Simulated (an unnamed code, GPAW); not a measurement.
# Polarisability and absorbance of two-dimensional CdCl2 (model structure)

Wanted: the polarisability per area and the absorbance of a CdCl2 (model structure) sheet. The cell was made here by substitution or stacking, whether or not such a phase is known. The cell is first relaxed with the unnamed code.

Program: GPAW 26.7.0. Level of theory: DFT, PBE, plane-wave PAW (GPAW data sets), scalar-relativistic, RPA, optical limit. Results are calculated unless marked as measured.

## 1. Set-up

The cell holds 3 atoms: 1 Cd and 2 Cl. Its edges and angles: a = 3.925 Å, b = 3.925 Å, c = 29.459 Å, α = 90.0°, β = 90.0°, γ = 90.0°. All Zn replaced by Cd in a single layer of ZnCl2. Vacuum lies along c. The height across the vacuum is the one that the program set for its solve, not the one typed.

## 2. Relaxation

Spectra hang on bond lengths, so the cell is first brought to its minimum.

This step: DFT, PBE, plane-wave PAW, default files, scalar-relativistic, relaxation (unnamed code).

The input, input.yaml:

```yaml
crystal:
  lattice:
    - [3.92472393, 0.0, 0.0]
    - [0.0, 3.92472393, 0.0]
    - [0.0, 0.0, 18.6675]
  atoms:
    - { symbol: Cd, position: [0.0, 0.0, 0.5] }
    - { symbol: Cl, position: [0.5, 0.0, 0.57578716] }
    - { symbol: Cl, position: [0.0, 0.5, 0.42421284] }
  periodic: [true, true, false]
kpoints:
  mp_grid: { grid: [6, 6, 1] }
scf:
  occupations: { method: fermi_dirac, width: 0.05 }
hamiltonian:
  xc: pbe
output:
  forces: true
  stress: true
relax:
  f_tol: 0.02
  max_steps: 50
  cell: {}
```

The run is started by

```console
dft run input.yaml --threads 1 --pin off --max-ram 4096MiB --backend cpu --events-out ev --progress --plain --runs-dir out
```

Numbers of over 12 decimals in the logs are rounded to 6 here.

Output:

```text
Warning: crystal.periodic: the lattice vector that does not repeat stood 0.000° off the slab's normal, 18.668 Å along it as the deck builds it. The run solves the slab on a vector along the normal, 29.459 Å long, with every atom where it was (on the deck's vector they left 15.84 Å outside them, and the widest stretch free of ions among them is 1.41 Å). A fractional position that the run reports is one of the run's ce [...]
crystal.periodic: the lattice vector that does not repeat stood 0.000° off the slab's normal, 18.668 Å along it as the deck builds it. The run solves the slab on a vector along the normal, 29.459 Å long, with every atom where it was (on the deck's vector they left 15.84 Å outside them, and the widest stretch free of ions among them is 1.41 Å). A fractional position that the run reports is one of the run's cell, which [...]
Engine: dft, aarch64-unknown-linux-gnu
Pseudopotentials: kind: paw
Pseudopotential: Cd, paw, valence charge 20, recommended cutoff 420 eV (normal), Cd.paw
Pseudopotential: Cl, paw, valence charge 7, recommended cutoff 420 eV (normal), Cl.paw
Functional definition: PBE
  parameter kappa = 0.804
  parameter beta = 0.066725
  exchange = pbe_x(kappa = kappa, mu = beta*pi^2/3)
  correlation = pbe_c(beta = beta)
Crystal: 3 atoms, lattice volume = 453.771 Å³
Basis set: ecut = 420 eV, 8963 PW (Γ), exchange–correlation on 54×54×400 points (8 copies of the dense FFT grid, shifted against one another)
Bands: 21, of which v1, the nominal top of the filled ones, is band 17 counted from 1 (16 counted from 0)
Symmetry: 8 space group operations
Space group: P-4m2 (ITA 115), of the structure as read, at distance tolerance 7.7e-5 Å
k-points: 10 of 36
Non-local potential: Cd, projectors of the file, l = 0: 3, l = 1: 2, l = 2: 2, l = 3: 1
Non-local potential: Cl, projectors of the file, l = 0: 2, l = 1: 2, l = 2: 2
PAW form: soft (Blöchl's): semilocal exchange-correlation on the pseudo side does not see the compensation charge
PAW one-centre angular grid: Cd, 590 points (default); XC on 64 Gauss nodes
PAW one-centre angular grid: Cl, 110 points (default); XC on 64 Gauss nodes
Initial density: superposition of atomic densities (neutral atoms: chi_scale 0, normalization atom), corrected by the library's trained network
Initial wavefunctions: pseudopotential atomic-orbital guess
Functional: x = pbe(κ = 0.804, μ = 0.219515), c = pbe(β = 0.066725)
SCF iter   1: F=—  HF=-10416.495396 eV  |F-HF|=—  |Δ(HF+E_count)|=         —  Δρ=3.71e-4  dr2=1.79e-3  ethr=1.77e-3  ⟨swp⟩=12.7  Hψ=1631  notcnv=0
preconditioner: auto → Resta (q_TF=auto, 1.771 Å⁻¹)  ε∞=1.5  [insulator: Δε(μ)=3.976 eV  Ē_g=12.382 eV  σ=0.050 eV  W_gap=1.00  n_scr=44 (ndim 8)  ℏωp=8.9 eV  f_vac=0.797  D(μ)=0.00/eV (n_scr^D=0)  ε∞_Penn≈1.5  vacuum switching on, ρ_ref=1.1e-2 e/Å³]
SCF iter   2: F=—  HF=-10416.497553 eV  |F-HF|=—  |Δ(HF+E_count)|=   2.16e-3  Δρ=2.53e-4  dr2=5.77e-4  ethr=5.26e-6  ⟨swp⟩=3.4  Hψ=621  notcnv=0
SCF iter   3: F=—  HF=-10416.497702 eV  |F-HF|=—  |Δ(HF+E_count)|=   1.49e-4  Δρ=9.49e-5  dr2=6.88e-5  ethr=1.70e-6  ⟨swp⟩=2.1  Hψ=315  notcnv=0
SCF iter   4: F=—  HF=-10416.498104 eV  |F-HF|=—  |Δ(HF+E_count)|=   4.02e-4  Δρ=4.27e-5  dr2=1.01e-5  ethr=2.02e-7  ⟨swp⟩=3.0  Hψ=445  notcnv=0
SCF iter   5: F=—  HF=-10416.498112 eV  |F-HF|=—  |Δ(HF+E_count)|=   8.48e-6  Δρ=1.23e-5  dr2=1.49e-6  ethr=2.98e-8  ⟨swp⟩=2.6  Hψ=410  notcnv=0
SCF iter   6: F=-10416.498112 eV  HF=-10416.498112 eV  |F-HF|=4.07e-8  |Δ(HF+E_count)|=   1.95e-7  Δρ=3.64e-6  dr2=5.91e-8  ethr=2.94e-10  ⟨swp⟩=5.1  Hψ=1136  notcnv=0
SCF 1 converged in 6 iterations: F = -10416.498112 eV  dr2 = 5.91e-8
  greatest PAW one-centre occupation: 1.000 electrons in one spin orbital (limit 2), on the Cd atom at site 0 (counted from 0), in its partial waves of l = 0
relax step   1: F+E_penalty+E_count = -10416.49811192 eV  Δ(F+E_penalty+E_count) = +0.000e0 eV  max|allowed force component| = 8.315e-1 eV/Å  Δτ_max = 0.0000 Å  P = +2.542 N/m  Ω = 453.771 Å³  fix = [c, alpha, beta]  reactions: c +0.000 N/m  (6 SCF iters, dr2 threshold 1.00e-7 eV, accepted)
Crystal: 3 atoms, lattice volume = 462.767 Å³
Basis set: ecut = 420 eV, 9099 PW (Γ), exchange–correlation on 54×54×400 points (8 copies of the dense FFT grid, shifted against one another)
Initial density: handed on by an earlier stage of this run
Initial wavefunctions: those handed on with the density
iter 1 solved again at ethr=5.88e-5 eV; its pass at ethr=3.10e-3 eV (dr2=2.00e-2 eV) is discarded
SCF iter   1: F=—  HF=-10416.616739 eV  |F-HF|=—  |Δ(HF+E_count)|=         —  Δρ=1.66e-3  dr2=2.04e-2  ethr=5.88e-5  ⟨swp⟩=2.0  Hψ=1464  notcnv=0
preconditioner: auto → Resta (q_TF=auto, 1.766 Å⁻¹)  ε∞=1.5  [insulator: Δε(μ)=3.718 eV  Ē_g=12.025 eV  σ=0.050 eV  W_gap=1.00  n_scr=44 (ndim 8)  ℏωp=8.8 eV  f_vac=0.793  D(μ)=0.00/eV (n_scr^D=0)  ε∞_Penn≈1.5  vacuum switching on, ρ_ref=1.0e-2 e/Å³]
SCF iter   2: F=—  HF=-10416.611353 eV  |F-HF|=—  |Δ(HF+E_count)|=   5.39e-3  Δρ=7.91e-4  dr2=1.44e-3  ethr=5.88e-5  ⟨swp⟩=2.3  Hψ=308  notcnv=0
SCF iter   3: F=—  HF=-10416.611173 eV  |F-HF|=—  |Δ(HF+E_count)|=   1.80e-4  Δρ=3.36e-4  dr2=2.69e-4  ethr=4.25e-6  ⟨swp⟩=2.7  Hψ=370  notcnv=0
SCF iter   4: F=—  HF=-10416.611287 eV  |F-HF|=—  |Δ(HF+E_count)|=   1.14e-4  Δρ=6.07e-5  dr2=1.07e-5  ethr=7.92e-7  ⟨swp⟩=2.2  Hψ=331  notcnv=0
SCF iter   5: F=—  HF=-10416.611291 eV  |F-HF|=—  |Δ(HF+E_count)|=   3.65e-6  Δρ=1.63e-5  dr2=7.54e-7  ethr=3.15e-8  ⟨swp⟩=3.2  Hψ=432  notcnv=0
SCF iter   6: F=-10416.611291 eV  HF=-10416.611291 eV  |F-HF|=1.99e-8  |Δ(HF+E_count)|=   4.36e-7  Δρ=3.91e-6  dr2=4.61e-8  ethr=8.82e-10  ⟨swp⟩=6.0  Hψ=878  notcnv=0
SCF 2 converged in 6 iterations: F = -10416.611291 eV  dr2 = 4.61e-8
relax step   2: F+E_penalty+E_count = -10416.61129107 eV  Δ(F+E_penalty+E_count) = -1.132e-1 eV  max|allowed force component| = 4.606e-2 eV/Å  Δτ_max = 0.1003 Å  P = +0.542 N/m  Ω = 462.767 Å³  energy of the carried Pulay correction = -2.534e-4 eV  fix = [c, alpha, beta]  reactions: c +0.000 N/m  (6 SCF iters, dr2 threshold 3.00e-7 eV, accepted)
Crystal: 3 atoms, lattice volume = 468.809 Å³
Basis set: ecut = 420 eV, 9179 PW (Γ), exchange–correlation on 54×54×400 points (8 copies of the dense FFT grid, shifted against one another)
iter 1 solved again at ethr=3.41e-7 eV; its pass at ethr=3.10e-3 eV (dr2=1.16e-4 eV) is discarded
SCF iter   1: F=—  HF=-10416.616449 eV  |F-HF|=—  |Δ(HF+E_count)|=         —  Δρ=1.57e-4  dr2=1.52e-4  ethr=3.41e-7  ⟨swp⟩=4.4  Hψ=1609  notcnv=0
preconditioner: auto → Resta (q_TF=auto, 1.762 Å⁻¹)  ε∞=1.5  [insulator: Δε(μ)=3.648 eV  Ē_g=12.025 eV  σ=0.050 eV  W_gap=1.00  n_scr=44 (ndim 8)  ℏωp=8.7 eV  f_vac=0.793  D(μ)=0.00/eV (n_scr^D=0)  ε∞_Penn≈1.5  vacuum switching on, ρ_ref=1.0e-2 e/Å³]
SCF iter   2: F=—  HF=-10416.616451 eV  |F-HF|=—  |Δ(HF+E_count)|=   2.07e-6  Δρ=7.74e-5  dr2=2.70e-5  ethr=3.41e-7  ⟨swp⟩=2.0  Hψ=263  notcnv=0
SCF iter   3: F=—  HF=-10416.616456 eV  |F-HF|=—  |Δ(HF+E_count)|=   5.72e-6  Δρ=2.79e-5  dr2=5.17e-6  ethr=7.93e-8  ⟨swp⟩=2.4  Hψ=333  notcnv=0
SCF iter   4: F=-10416.616457 eV  HF=-10416.616457 eV  |F-HF|=5.23e-8  |Δ(HF+E_count)|=   3.29e-7  Δρ=8.07e-6  dr2=2.32e-7  ethr=8.82e-10  ⟨swp⟩=4.9  Hψ=1107  notcnv=0
SCF 3 converged in 4 iterations: F = -10416.616457 eV  dr2 = 2.32e-7
relax step   3: F+E_penalty+E_count = -10416.61645669 eV  Δ(F+E_penalty+E_count) = -5.166e-3 eV  max|allowed force component| = 1.100e-2 eV/Å  Δτ_max = 0.0036 Å  P = +0.312 N/m  Ω = 468.809 Å³  energy of the carried Pulay correction = -4.208e-4 eV  fix = [c, alpha, beta]  reactions: c +0.000 N/m  (4 SCF iters, dr2 threshold 3.00e-7 eV, accepted)
[...]
relax step   4: F+E_penalty+E_count = -10416.62222036 eV  Δ(F+E_penalty+E_count) = -5.764e-3 eV  max|allowed force component| = 4.986e-2 eV/Å  Δτ_max = 0.0258 Å  P = -0.015 N/m  Ω = 483.610 Å³  energy of the carried Pulay correction = -8.218e-4 eV  fix = [c, alpha, beta]  reactions: c -0.000 N/m  (6 SCF iters, dr2 threshold 1.48e-7 eV, accepted)
[...]
relax step   5: F+E_penalty+E_count = -10416.62297505 eV  Δ(F+E_penalty+E_count) = -7.547e-4 eV  max|allowed force component| = 2.612e-2 eV/Å  Δτ_max = 0.0153 Å  P = -0.040 N/m  Ω = 488.448 Å³  energy of the carried Pulay correction = -9.502e-4 eV  fix = [c, alpha, beta]  reactions: c -0.000 N/m  (5 SCF iters, dr2 threshold 1.55e-7 eV, accepted)
[...]
relax step   6: F+E_penalty+E_count = -10416.62310358 eV  Δ(F+E_penalty+E_count) = -1.285e-4 eV  max|allowed force component| = 9.266e-4 eV/Å  Δτ_max = 0.0067 Å  P = +0.008 N/m  Ω = 489.140 Å³  energy of the carried Pulay correction = -9.685e-4 eV  fix = [c, alpha, beta]  reactions: c +0.000 N/m  (5 SCF iters, dr2 threshold 4.27e-8 eV, accepted)
Basis set: ecut = 420 eV, 9611 PW (Γ), exchange–correlation on 60×60×400 points (8 copies of the dense FFT grid, shifted against one another)
Initial wavefunctions: pseudopotential atomic-orbital guess (no wavefunctions were taken with the density)
iter 1 solved again at ethr=5.65e-6 eV; its pass at ethr=3.10e-3 eV (dr2=1.92e-3 eV) is discarded
SCF iter   1: F=—  HF=-10416.623830 eV  |F-HF|=—  |Δ(HF+E_count)|=         —  Δρ=5.21e-5  dr2=2.23e-6  ethr=5.65e-6  ⟨swp⟩=4.0  Hψ=2190  notcnv=0
eigensolver tolerance schedule: the retry pair's looser diagonalisation over-reported the residual by 861.29 of it (diagonalisation noise at an unbounded share of the residual, at the tolerance the schedule requests for it); recorded, not acted on — ethr = c·dr2/N_el stays at c = 1.0e-1
preconditioner: auto → Resta (q_TF=auto, 1.749 Å⁻¹)  ε∞=1.5  [insulator: Δε(μ)=3.645 eV  Ē_g=11.988 eV  σ=0.050 eV  W_gap=1.00  n_scr=44 (ndim 8)  ℏωp=8.6 eV  f_vac=0.797  D(μ)=0.00/eV (n_scr^D=0)  ε∞_Penn≈1.5  vacuum switching on, ρ_ref=1.0e-2 e/Å³]
SCF iter   2: F=—  HF=-10416.623923 eV  |F-HF|=—  |Δ(HF+E_count)|=   9.38e-5  Δρ=2.33e-5  dr2=5.36e-7  ethr=6.55e-9  ⟨swp⟩=3.6  Hψ=522  notcnv=0
SCF iter   3: F=—  HF=-10416.623948 eV  |F-HF|=—  |Δ(HF+E_count)|=   2.44e-5  Δρ=6.66e-6  dr2=6.84e-8  ethr=1.58e-9  ⟨swp⟩=2.1  Hψ=301  notcnv=0
SCF iter   4: F=—  HF=-10416.623951 eV  |F-HF|=—  |Δ(HF+E_count)|=   3.16e-6  Δρ=1.20e-6  dr2=3.80e-9  ethr=2.01e-10  ⟨swp⟩=2.9  Hψ=407  notcnv=0
SCF iter   5: F=—  HF=-10416.623951 eV  |F-HF|=—  |Δ(HF+E_count)|=   1.69e-7  Δρ=3.75e-7  dr2=2.05e-10  ethr=1.12e-11  ⟨swp⟩=3.1  Hψ=398  notcnv=0
SCF iter   6: F=-10416.623951 eV  HF=-10416.623951 eV  |F-HF|=1.05e-9  |Δ(HF+E_count)|=   3.94e-8  Δρ=6.36e-8  dr2=1.72e-11  ethr=1.00e-12  ⟨swp⟩=6.4  Hψ=1339  notcnv=0
SCF 7 converged in 6 iterations: F = -10416.623951 eV  dr2 = 1.72e-11
relax step   7: F+E_penalty+E_count = -10416.62395107 eV  Δ(F+E_penalty+E_count) = -8.475e-4 eV  max|allowed force component| = 8.622e-4 eV/Å  Δτ_max = 0.0000 Å  P = +0.004 N/m  Ω = 489.140 Å³  fix = [c, alpha, beta]  reactions: c +0.000 N/m  stress off target by 4.50e-3 N/m on what of the cell is left free  SCF on the basis re-selected at this cell (its energy is not comparable with the rows above)  (6 SCF iters)
basis re-selected at this cell: Δ(F+E_penalty+E_count) = -8.475e-4 eV, ΔP = -0.003 N/m vs the last step (what re-selecting the basis moved, of the pressure what is left beyond the Pulay correction that the steps carried, after the strain that the cell walked since its last selection, with what the two solves' SCF thresholds leave and, on support functions, any second-order correction that the steps lacked; it is no measure of the basis error at this ecutwfc). The dense FFT grid was sized anew with the basis: this SCF ran on 30×30×200 points, the steps before it on 27×27×200, so part of this shift can come from that change (see relax.cell in the input reference). [rest of the remark cut]
SCF converged after 6 iterations
Free energy (F): -10416.623951 eV
Harris-Foulkes:  -10416.623951 eV  (|F-HF|=1.05e-9)
Internal energy: -10416.623951 eV  (E = F + TS)
E sigma→0 (E₀):  -10416.623951 eV
Fermi energy:    -6.083453 eV
--- Per-component energies (eV) ---
  E_band       = -964.095570
  E_kinetic    = 824.953004
  E_local      = -43499.177335  (includes V_loc(G=0)·N_el)
  E_nonlocal   = 91.934935
  E_hartree    = 21308.706020
  E_xc         = -389.204714
  E_vxc        = -463.192692  (∫ρ·V_xc dr)
  E_paw        = -5403.217174  (= ΣΔE_a)
  E_vpaw       = -536.025758  (= ΣTr[D̂ρ^β])
  E_aug_tail   = 0.000195  (compensation charges beyond the density's cutoff)
  E_ewald      = 16649.381117
  E_smearing   = -0.000000  (= −TS)
  E_closure    = -0.000000  (closes the sum)
  Σ components = -10416.623951   (vs F -10416.623951, Δ=0.00e0)
--- Forces (eV/Å), atoms counted from 1 ---
  atom   1  Cd    -0.00000000    -0.00000000     0.00000000
  atom   2  Cl     0.00000000     0.00000000     0.00086219
  atom   3  Cl     0.00000000     0.00000000    -0.00086219
  max |Σ_I F_I| component: 1.32e-16 eV/Å
--- 2D stress c σ (N/m, compression-positive) ---
        0.004497       0.000000      -0.000000
        0.000000       0.004497      -0.000000
       -0.000000      -0.000000       0.000000
  P = ½ c Tr σ = 0.0045 N/m
--- Relaxed structure (6 steps of the walk, 6 accepted, 1 SCFs on fresh bases) ---
  F+E_penalty+E_count = -10416.62395107 eV   max|allowed force component| = 8.622e-4 eV/Å   (the final SCF, on the basis selected at the relaxed cell)
  cell:  # Å, volume = 489.1405 Å³
    - [4.074812, 0.0, 0]
    - [0.0, 4.074812, 0.0]
    - [0, 0.0, 29.4590272372]
  atoms:
    - { symbol: Cd, position: [0, 0.0, 0.316838] }
    - { symbol: Cl, position: [0.5, 0.0, 0.366519] }
    - { symbol: Cl, position: [0, 0.5, 0.267157] }
```

The job ended after 40 s (1 thread of Arm Neoverse V2, shared host; peak memory 0.51 GiB).

With the open boundary the program solves in a cell lengthened to 29.5 Å along the normal; volumes below are of that cell.

Relaxation path:

```csv
step,energy less that of the first step (eV),largest force component (eV/Å),volume (Å³)
1,0.0000,0.8315,453.77
2,-0.1132,0.0461,462.77
3,-0.1183,0.0110,468.81
4,-0.1241,0.0499,483.61
5,-0.1249,0.0261,488.45
6,-0.1250,0.0009,489.14
7*,-0.1258,0.0009,489.14
```

Relaxation steps marked * repeat the geometry before them on a plane-wave basis chosen anew for their cell, so energy and pressure can jump there.

The run keeps the 8 symmetry operations that it works with, so distortions that break them were not tested.

```csv
cell as run,before,after,change
a (Å),3.925,4.075,+3.8 %
b (Å),3.925,4.075,+3.8 %
```

The atoms that moved most (Å, along periodic axes as changes of fractional coordinates times the final cell, across vacuum about the mean position):

```csv
atom,dx,dy,dz,length
Cl3,0.000,0.000,-0.049,0.049
Cl2,0.000,0.000,0.049,0.049
```

The relaxed structure:

```xyz
3
Lattice="4.0748 0.0000 0.0000 0.0000 4.0748 0.0000 0.0000 0.0000 29.4590" Properties=species:S:1:pos:R:3
Cd    0.0000    0.0000    9.3338
Cl    2.0374    0.0000   10.7973
Cl    0.0000    2.0374    7.8702
```

The relaxation ends with a largest force component of 8.6e-4 eV/Å.

(Part 1 of 2 ends here.)

[Machine, clock and banner lines and Python warnings are left out of the logs.]

[Logs are printed without paths, hosts, clocks, repeated set-up lines and the standing remarks that a program may print on its own settings, such as how far it seeks lower states.]

[Hosts, paths, dates, database ids (printed as entryN), source tags and the programs' standing remarks are cut or masked in the printed files.]
